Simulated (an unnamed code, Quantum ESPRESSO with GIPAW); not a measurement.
## 13C and 1H NMR of C5H4IN, calculated

The task is to compute NMR shifts of C5H4IN site by site and to simulate its spectra.

Program: Quantum ESPRESSO with GIPAW 8.0dev (patched build). Level of theory: DFT, PBEsol, plane-wave PAW (pslibrary 1.0.0 recipes), scalar-relativistic, GIPAW; a patched development version of the program. Results are calculated unless marked as measured.

## 1. Set-up

Symmetry: Fdd2, No. 43, orthorhombic system. The conventional cell has a = 10.390 Å, b = 14.394 Å, c = 7.884 Å, α = 90.00°, β = 90.00°, γ = 90.00°. Nearest to I lie 1 C at 2.12 Å. Nearest to N lie 2 C at 1.34 Å. C has 2 C at 1.39 Å and 1 I at 2.12 Å nearest. Nearest to C lie 1 H at 1.09 Å and 2 C at 1.39 Å. C has 1 H at 1.10 Å and 1 N at 1.34 Å and 1 C at 1.39 Å nearest. Nearest to H lie 1 C at 1.09 Å. Farther neighbours and most contacts between anions are not listed.

The cell is an entry of the Crystallography Open Database; it need not be the form that is stable at ambient conditions.

This structure had its atoms relaxed beforehand (DFT, PBEsol, plane-wave PAW (pslibrary 1.0.0 recipes), Quantum ESPRESSO with GIPAW), starting from the database entry, since shieldings follow bond lengths closely.

## 2. Ground state

GIPAW is a response on top of the ground state, so the wavefunctions come first. Their errors pass straight into the induced current, hence the tight threshold. No empty states are asked for: the response is solved without them. The mesh has a spacing of 0.37 Å⁻¹ at most, and the FFT grid is set by hand so that the symmetry maps it on itself, as gipaw.x requires. The PAW files were made with ld1.x from the pslibrary 1.0.0 recipes, with GIPAW reconstruction switched on.

scf.in

```
&control
  calculation = 'scf'
  prefix = 'x'
  outdir = './tmp/'
  pseudo_dir = './'
/
&system
  ibrav = 0
  nat = 22
  ntyp = 4
  ecutwfc = 55
  ecutrho = 340
  nbnd = 36
  nr1 = 100
  nr2 = 100
  nr3 = 100
/
&electrons
  conv_thr = 1.0d-10
  mixing_beta = 0.7
  electron_maxstep = 100
/
ATOMIC_SPECIES
  I 126.904 I.pbesol-n-kjpaw_psl.1.0.0-gipaw.UPF
  N 14.007 N.pbesol-n-kjpaw_psl.1.0.0-gipaw.UPF
  C 12.011 C.pbesol-n-kjpaw_psl.1.0.0-gipaw.UPF
  H 1.008 H.pbesol-kjpaw_psl.1.0.0-gipaw.UPF
CELL_PARAMETERS angstrom
  0.00000000 7.19700000 3.94200000
  5.19500000 0.00000000 3.94200000
  5.19500000 7.19700000 0.00000000
ATOMIC_POSITIONS crystal
  I 0.13134057 0.13134057 0.36865943
  I 0.88134057 0.88134057 0.11865943
  N 0.50735647 0.50735647 0.99264353
  N 0.25735647 0.25735647 0.74264353
  C 0.86302517 0.86302517 0.63697483
  C 0.61302517 0.61302517 0.38697483
  C 0.63545799 0.90997876 0.80547316
  C 0.90997876 0.63545799 0.64909009
  C 0.60090991 0.44452684 0.34002124
  C 0.44452684 0.60090991 0.61454201
  C 0.46518115 0.72704575 0.97901374
  C 0.72704575 0.46518115 0.82875936
  C 0.42124064 0.27098626 0.52295425
  C 0.27098626 0.42124064 0.78481885
  H 0.58722335 0.08519354 0.80462411
  H 0.08519354 0.58722335 0.52295900
  H 0.72704100 0.44537589 0.16480646
  H 0.44537589 0.72704100 0.66277665
  H 0.28491229 0.76094496 0.11266288
  H 0.76094496 0.28491229 0.84147987
  H 0.40852013 0.13733712 0.48905504
  H 0.13733712 0.40852013 0.96508771
K_POINTS automatic
  3 3 3 0 0 0
```

Started as:

```bash
> mpirun -np 4 pw.x -nk 4 -in scf.in > scf.out
```

The program printed:

```text
[...]
as large as its charge; the limit is 4.5
     Functions over the limit replaced by smooth ones with the moment of the charge, as mend_augmentation asks: 1
[...]
as large as its charge; the limit is 4.5
     Functions over the limit replaced by smooth ones with the moment of the charge, as mend_augmentation asks: 2
     This moves results (see INPUT_PW). Waves and levels in the save fit builds from 8.0dev_s219 on
     using ibrav=0 with symmetry is DISCOURAGED, use correct ibrav instead

     bravais-lattice index     =            0
     lattice parameter (alat)  =      15.5068  a.u.
     unit-cell volume          =    1989.2083 (a.u.)^3
     number of atoms/cell      =           22
     number of atomic types    =            4
     number of electrons       =        72.00
     number of Kohn-Sham states=           36
     kinetic-energy cutoff     =      55.0000  Ry
     charge density cutoff     =     340.0000  Ry
     scf convergence threshold =      1.0E-10
     mixing beta               =       0.7000
     number of iterations used =            8  plain     mixing
     Exchange-correlation= SLA-PW-PSX-PSC
                           (   1   4  10   8   0   0   0)
[...]
I                 7.00   126.90400     I ( 1.00)
     N                 5.00    14.00700     N ( 1.00)
     C                 4.00    12.01100     C ( 1.00)
     H                 1.00     1.00800     H ( 1.00)

      4 Sym. Ops. (no inversion) found ( 2 have fractional translation)
[...]
number of k points=     8
[...]
Dense  grid:   210641 G-vectors     FFT dimensions: ( 100, 100, 100)

     Smooth grid:   109613 G-vectors     FFT dimensions: (  80,  60,  80)

     Check: negative core charge=   -0.000006

     Initial potential from superposition of free atoms

     starting charge      71.9993, renormalised to      72.0000
     Starting wfcs are   64 randomized atomic wfcs

     Self-consistent Calculation

     iteration #  1     ecut=    55.00 Ry     beta= 0.70
     Davidson diagonalization with overlap
     ethr =  1.00E-02,  avg # of iterations =  2.0

     total energy              =    -990.89788028 Ry
     estimated scf accuracy    <       2.41129465 Ry

     iteration #  2     ecut=    55.00 Ry     beta= 0.70
     Davidson diagonalization with overlap
     ethr =  3.35E-03,  avg # of iterations =  3.0

     total energy              =    -991.48764350 Ry
     estimated scf accuracy    <       0.89977957 Ry

     iteration #  3     ecut=    55.00 Ry     beta= 0.70
     Davidson diagonalization with overlap
     ethr =  1.25E-03,  avg # of iterations =  3.0

     total energy              =    -991.64204907 Ry
     estimated scf accuracy    <       0.02603015 Ry

[...]
total energy              =    -991.66342632 Ry
[...]
iteration # 19     ecut=    55.00 Ry     beta= 0.70
     Davidson diagonalization with overlap
     ethr =  3.14E-13,  avg # of iterations =  6.0

     total energy              =    -991.66342632 Ry
     estimated scf accuracy    <          1.5E-10 Ry

     iteration # 20     ecut=    55.00 Ry     beta= 0.70
     Davidson diagonalization with overlap
     ethr =  2.05E-13,  avg # of iterations =  1.0

     End of self-consistent calculation
     [one-electron energies left out]

!    total energy              =    -991.66342632 Ry
     total all-electron energy =    -29440.202009 Ry
     estimated scf accuracy    <          9.6E-11 Ry

     The total energy is the sum of the following terms:
     one-electron contribution =    -135.64123132 Ry
     hartree contribution      =      95.08846220 Ry
     xc contribution           =     -93.57223688 Ry
     ewald contribution        =    -102.26591309 Ry
     one-center paw contrib.   =    -755.27250723 Ry

     convergence has been achieved in  20 iterations
[...]
JOB DONE.
```

Wall time 99 s (4 MPI ranks of Arm Neoverse V1, shared host); peak memory 1.7 GiB.

It converged in 20 cycles to an estimated accuracy of 1e-10 Ry, on 8 irreducible k-points.

## 3. GIPAW: job nmr

The job finds the current that a weak uniform field induces (applied as a long wave, q_gipaw) and the field that this current makes at each nucleus. On atoms with p or d valence electrons much of the paramagnetic part arises close to the nucleus, where the PAW partial waves rebuild the true states. pawproj makes the reconstruction use the PAW data sets' own projectors.

nmr.in

```
&inputgipaw
  job = 'nmr'
  prefix = 'x'
  tmp_dir = './tmp/'
  restart_mode = 'from_scratch'
  verbosity = 'low'
  q_gipaw = 0.01
  spline_ps = .true.
  conv_threshold = 1.0d-11
  use_nmr_macroscopic_shape = .false.
  pawproj(1) = .true.
  pawproj(2) = .true.
  pawproj(3) = .true.
  pawproj(4) = .true.
/
```

Started as:

```bash
> mpirun -np 4 gipaw.x -in nmr.in > nmr.out
```

The program printed:

```text
[banner, memory and clock lines left out]
[a note of our patched build left out]

     Parallelizing q-star over 1 images

     IMPORTANT: XC functional enforced from input :
     Exchange-correlation= PBESOL
                           (   1   4  10   8   0   0   0)
     Any further DFT definition will be discarded
     Please, verify this is what you really want

     In I.pbesol-n-kjpaw_psl.1.0.0-gipaw.UPF the largest augmentation function (projectors 1 and 4, L = 1) is 6.5 times
     as large as its charge; the limit is 4.5
     Functions over the limit replaced by smooth ones with the moment of the charge, as in the saved run: 1

     In N.pbesol-n-kjpaw_psl.1.0.0-gipaw.UPF the largest augmentation function (projectors 1 and 4, L = 1) is 9.4 times
     as large as its charge; the limit is 4.5
     Functions over the limit replaced by smooth ones with the moment of the charge, as in the saved run: 2

     Check: negative core charge=   -0.000006
[...]
projs nearly linearly dependent: l=0  n1,n2= 1, 2  s=  0.99970544
[...]
alpha_pv=     35.9928 eV

     spline_ps is .false., expect some extrapolation errors

     q-space interpolation up to    66.00 Rydberg

     GIPAW job: nmr
     NMR macroscopic correction: no
[...]
Computing the magnetic susceptibility     isolve=0    ethr=  0.1000E-10
     Starting from scratch
     k-point #    1 of     8      pool #  1    cpu time:       1.9
[...]
End of magnetic susceptibility calculation

     f-sum rule (1st term):
           -72.1325          0.0000         -0.0000
             0.0000        -72.1521         -0.0000
            -0.0000         -0.0000        -72.0346

     f-sum rule (2nd term):
            -0.5085         -0.0000         -0.0000
             0.0000         -0.4855         -0.0000
            -0.0000          0.0000         -0.5951

     f-sum rule (should be   -72.6359):
           -72.6410          0.0000         -0.0000
             0.0000        -72.6376         -0.0000
            -0.0000         -0.0000        -72.6297

[... susceptibilities left out ...]
     Contributions to the NMR chemical shifts: -------------------------------

     Macroscopic shape contribution in ppm:                    0.00
             0.0000          0.0000          0.0000
             0.0000          0.0000          0.0000
             0.0000          0.0000          0.0000

     Core contribution in ppm:

     Atom  1  I   pos: (  0.316542  0.438528  0.126189)  core sigma:        5695.55
     Atom  2  I   pos: (  0.633084  0.877056  0.846771)  core sigma:        5695.55
     Atom  3  N   pos: (  0.949626  1.315584  0.487456)  core sigma:         235.22
     Atom  4  N   pos: (  0.633084  0.877056  0.247262)  core sigma:         235.22
     Atom  5  C   pos: (  0.949626  1.315584  0.829174)  core sigma:         199.99
     Atom  6  C   pos: (  0.633084  0.877056  0.588980)  core sigma:         199.99
     Atom  7  C   pos: (  1.086025  1.263777  0.742410)  core sigma:         199.99
     Atom  8  C   pos: (  0.813227  1.367391  0.742410)  core sigma:         199.99
     Atom  9  C   pos: (  0.496685  0.825249  0.502216)  core sigma:         199.99
     Atom 10  C   pos: (  0.769483  0.928863  0.502216)  core sigma:         199.99
     Atom 11  C   pos: (  1.080079  1.266640  0.572732)  core sigma:         199.99
     Atom 12  C   pos: (  0.819173  1.364528  0.572732)  core sigma:         199.99
     Atom 13  C   pos: (  0.502631  0.828112  0.332538)  core sigma:         199.99
     Atom 14  C   pos: (  0.763537  0.926000  0.332538)  core sigma:         199.99
     Atom 15  H   pos: (  0.563329  1.220728  0.323021)  core sigma:           0.00
     Atom 16  H   pos: (  0.702839  0.533384  0.323021)  core sigma:           0.00
     Atom 17  H   pos: (  0.386297  0.782200  0.563215)  core sigma:           0.00
     Atom 18  H   pos: (  0.879871  0.971912  0.563215)  core sigma:           0.00
     Atom 19  H   pos: (  0.553067  0.348696  0.502418)  core sigma:           0.00
     Atom 20  H   pos: (  0.713101  1.405416  0.502418)  core sigma:           0.00
     Atom 21  H   pos: (  0.396559  0.787224  0.262223)  core sigma:           0.00
     Atom 22  H   pos: (  0.869609  0.966888  0.262223)  core sigma:           0.00

     Bare contribution in ppm:

     Atom  1  I   pos: (  0.316542  0.438528  0.126189)  bare sigma:          29.43
[...]
Atom  2  I   pos: (  0.633084  0.877056  0.846771)  bare sigma:          29.43
[...]
Atom  3  N   pos: (  0.949626  1.315584  0.487456)  bare sigma:         -77.90
[...]
Atom  4  N   pos: (  0.633084  0.877056  0.247262)  bare sigma:         -77.90
[...]
Atom  5  C   pos: (  0.949626  1.315584  0.829174)  bare sigma:         -75.92
[...]
Atom  6  C   pos: (  0.633084  0.877056  0.588980)  bare sigma:         -75.92
[...]
Atom  7  C   pos: (  1.086025  1.263777  0.742410)  bare sigma:         -62.93
[...]
Atom  8  C   pos: (  0.813227  1.367391  0.742410)  bare sigma:         -62.93
[...]
Atom  9  C   pos: (  0.496685  0.825249  0.502216)  bare sigma:         -62.93
[...]
Atom  2  I   pos: (  0.633084  0.877056  0.846771)  para_lq sigma:         907.77
[...]
Atom  3  N   pos: (  0.949626  1.315584  0.487456)  para_lq sigma:         -56.56
[...]
Atom  4  N   pos: (  0.633084  0.877056  0.247262)  para_lq sigma:         -56.56
[...]
Atom  5  C   pos: (  0.949626  1.315584  0.829174)  para_lq sigma:         -25.78
[...]
Atom  6  C   pos: (  0.633084  0.877056  0.588980)  para_lq sigma:         -25.78
[...]
Atom  7  C   pos: (  1.086025  1.263777  0.742410)  para_lq sigma:         -25.82
[...]
Atom  8  C   pos: (  0.813227  1.367391  0.742410)  para_lq sigma:         -25.82
[...]
Atom  9  C   pos: (  0.496685  0.825249  0.502216)  para_lq sigma:         -25.82
[...]
Atom 10  C   pos: (  0.769483  0.928863  0.502216)  para_lq sigma:         -25.82
[...]
Atom 11  C   pos: (  1.080079  1.266640  0.572732)  para_lq sigma:         -26.85
[...]
Atom 12  C   pos: (  0.819173  1.364528  0.572732)  para_lq sigma:         -26.85
[...]
Atom 13  C   pos: (  0.502631  0.828112  0.332538)  para_lq sigma:         -26.85
[...]
Atom 14  C   pos: (  0.763537  0.926000  0.332538)  para_lq sigma:         -26.85
[...]
Atom 15  H   pos: (  0.563329  1.220728  0.323021)  para_lq sigma:           0.00
[...]
Atom 16  H   pos: (  0.702839  0.533384  0.323021)  para_lq sigma:           0.00
[...]
Atom 17  H   pos: (  0.386297  0.782200  0.563215)  para_lq sigma:           0.00
[...]
Atom 18  H   pos: (  0.879871  0.971912  0.563215)  para_lq sigma:           0.00
[...]
Atom 19  H   pos: (  0.553067  0.348696  0.502418)  para_lq sigma:           0.00
[...]
Atom 20  H   pos: (  0.713101  1.405416  0.502418)  para_lq sigma:           0.00
[...]
Atom 21  H   pos: (  0.396559  0.787224  0.262223)  para_lq sigma:           0.00
[...]
Atom 22  H   pos: (  0.869609  0.966888  0.262223)  para_lq sigma:           0.00
[...]
Total NMR chemical shifts in ppm: ---------------------------------------
     (adopting the Simpson convention for anisotropy and asymmetry)-----------

     Atom  1  I   pos: (  0.316542  0.438528  0.126189)  Total sigma:        2853.25
          1950.7306       -142.1386         -0.0000
          -205.3235       1821.6988          0.0000
             0.0000         -0.0000       4787.3249

     I       1    anisotropy:   2901.11    eta:    0.1916
[...]
Atom  2  I   pos: (  0.633084  0.877056  0.846771)  Total sigma:        2853.25
[... its tensor is left out ...]
     Atom  3  N   pos: (  0.949626  1.315584  0.487456)  Total sigma:         -86.29
          -273.6260        201.8633         -0.0000
           201.6437        187.5419          0.0000
            -0.0000          0.0000       -172.7857

     N       3    anisotropy:    524.45    eta:    0.5052
[...]
Atom  4  N   pos: (  0.633084  0.877056  0.247262)  Total sigma:         -86.29
[... its tensor is left out ...]
     Atom  5  C   pos: (  0.949626  1.315584  0.829174)  Total sigma:           4.59
            -9.2599         51.0377          0.0000
            52.9376        105.2693          0.0000
             0.0000         -0.0000        -82.2525

     C       5    anisotropy:    181.14    eta:    0.4382
[...]
Atom  6  C   pos: (  0.633084  0.877056  0.588980)  Total sigma:           4.59
[... its tensor is left out ...]
     Atom  7  C   pos: (  1.086025  1.263777  0.742410)  Total sigma:          29.30
           -23.5139         59.5248        -38.1444
            62.1228        112.4286         10.7067
           -49.8498         19.6474         -1.0103

     C       7    anisotropy:    159.58    eta:    0.9744
[...]
Atom  8  C   pos: (  0.813227  1.367391  0.742410)  Total sigma:          29.30
[... its tensor is left out ...]
     Atom  9  C   pos: (  0.496685  0.825249  0.502216)  Total sigma:          29.30
[... its tensor is left out ...]
     Atom 10  C   pos: (  0.769483  0.928863  0.502216)  Total sigma:          29.30
[... its tensor is left out ...]
     Atom 11  C   pos: (  1.080079  1.266640  0.572732)  Total sigma:          11.59
           -48.6587         64.4235         35.6125
            68.9240         97.9640        -10.9170
            26.3927         -8.8343        -14.5261

     C      11    anisotropy:    168.28    eta:    0.7875
[...]
Atom 12  C   pos: (  0.819173  1.364528  0.572732)  Total sigma:          11.59
[... its tensor is left out ...]
     Atom 13  C   pos: (  0.502631  0.828112  0.332538)  Total sigma:          11.59
[... its tensor is left out ...]
     Atom 14  C   pos: (  0.763537  0.926000  0.332538)  Total sigma:          11.59
[... its tensor is left out ...]
     Atom 15  H   pos: (  0.563329  1.220728  0.323021)  Total sigma:          17.64
            17.9139         -2.5184         -1.1411
            -0.4039         16.8209          0.0620
            -3.9939          1.4445         18.1974

     H      15    anisotropy:      5.31    eta:    0.3652
[...]
Atom 16  H   pos: (  0.702839  0.533384  0.323021)  Total sigma:          17.64
[... its tensor is left out ...]
     Atom 17  H   pos: (  0.386297  0.782200  0.563215)  Total sigma:          17.64
[... its tensor is left out ...]
     Atom 18  H   pos: (  0.879871  0.971912  0.563215)  Total sigma:          17.64
[... its tensor is left out ...]
     Atom 19  H   pos: (  0.553067  0.348696  0.502418)  Total sigma:          15.10
            16.3411         -1.8389          1.3171
             0.1800         11.9647         -1.1942
             1.5674          1.0027         16.9807

     H      19    anisotropy:     -4.93    eta:    0.8855
[...]
Atom 20  H   pos: (  0.713101  1.405416  0.502418)  Total sigma:          15.10
[... its tensor is left out ...]
     Atom 21  H   pos: (  0.396559  0.787224  0.262223)  Total sigma:          15.10
[... its tensor is left out ...]
     Atom 22  H   pos: (  0.869609  0.966888  0.262223)  Total sigma:          15.10
[... its tensor is left out ...]
```

It took 14 min on 4 MPI ranks; peak memory 1.3 GiB; 56 min of CPU time.

The f-sum rule is met to 0.0062 of 72.6 (0.009 %). Converged shieldings require that this miss be small, but a small miss does not prove them. This build smooths some augmentation functions of the files as it reads them, which, it says, moves results; by how much was not measured here.

From the symmetric part of each tensor, with principal values σ11 ≤ σ22 ≤ σ33: σ_iso is their mean, the span is σ33 − σ11 and the skew 3(σ_iso − σ22)/span. (gipaw.x prints an anisotropy in another convention.)

```
site  atom no.  atoms in cell  σ_iso (ppm)  span (ppm)   skew
   I         1              2         2853        3086   0.76
   N         3              2        -86.3       612.8   0.42
C(1)         5              2          4.6       207.6   0.49
C(2)         7              4         29.3       211.4   0.02
C(3)        11              4         11.6       212.4   0.17
H(1)        15              4        17.64        5.96   0.57
H(2)        19              4        15.10        6.39  -0.09
```

The macroscopic shape term is switched off. For a spherical sample the valence susceptibility of this run would add about 7 ppm to every site, a rough estimate, since the susceptibility converges slowly and lacks part of the PAW terms. Differences within the crystal don't depend on it, but shieldings of different compounds can't be compared to better than a few ppm without it.

In this run the largest span among the lighter atoms is that of N (site symmetry 2), with principal values -349.4, -172.8 and 263.3 ppm. On I the most shielded direction lies along its short bond to C: a field along the bond can't mix the bonding orbital with those across it, so the paramagnetic term is smallest there. On C(2) the least shielded direction lies 5° off its short bond to H.

How the isotropic values are made up (ppm). The core part is that of the free atom's core; bare is the current of the smooth valence states; the last two are what the PAW spheres add to the diamagnetic and the paramagnetic current:

```
site    core   bare  reconstruction, dia  reconstruction, para
   I  5695.6   29.4                 -1.9               -2869.8
   N   235.2  -77.9                  6.5                -250.2
C(1)   200.0  -75.9                  4.6                -124.0
C(2)   200.0  -62.9                  4.8                -112.5
C(3)   200.0  -73.9                  4.7                -119.2
H(1)     0.0   16.6                  1.1                   0.0
H(2)     0.0   14.0                  1.1                   0.0
```

(Continued in part 2 of 2.)

[Banner, clock, file and message-heading lines were taken out of the pw.x and gipaw.x logs.]

[Logs are printed without paths, hosts, clocks, repeated set-up lines and the standing remarks that a program may print on its own settings, such as how far it seeks lower states.]

[Hosts, paths, dates, database ids (printed as entryN), source tags and the programs' standing remarks are cut or masked in the printed files.]

[Where no reference line passes its bar on scatter, no shift is given, so a measured shift of this compound may stand uncompared.]
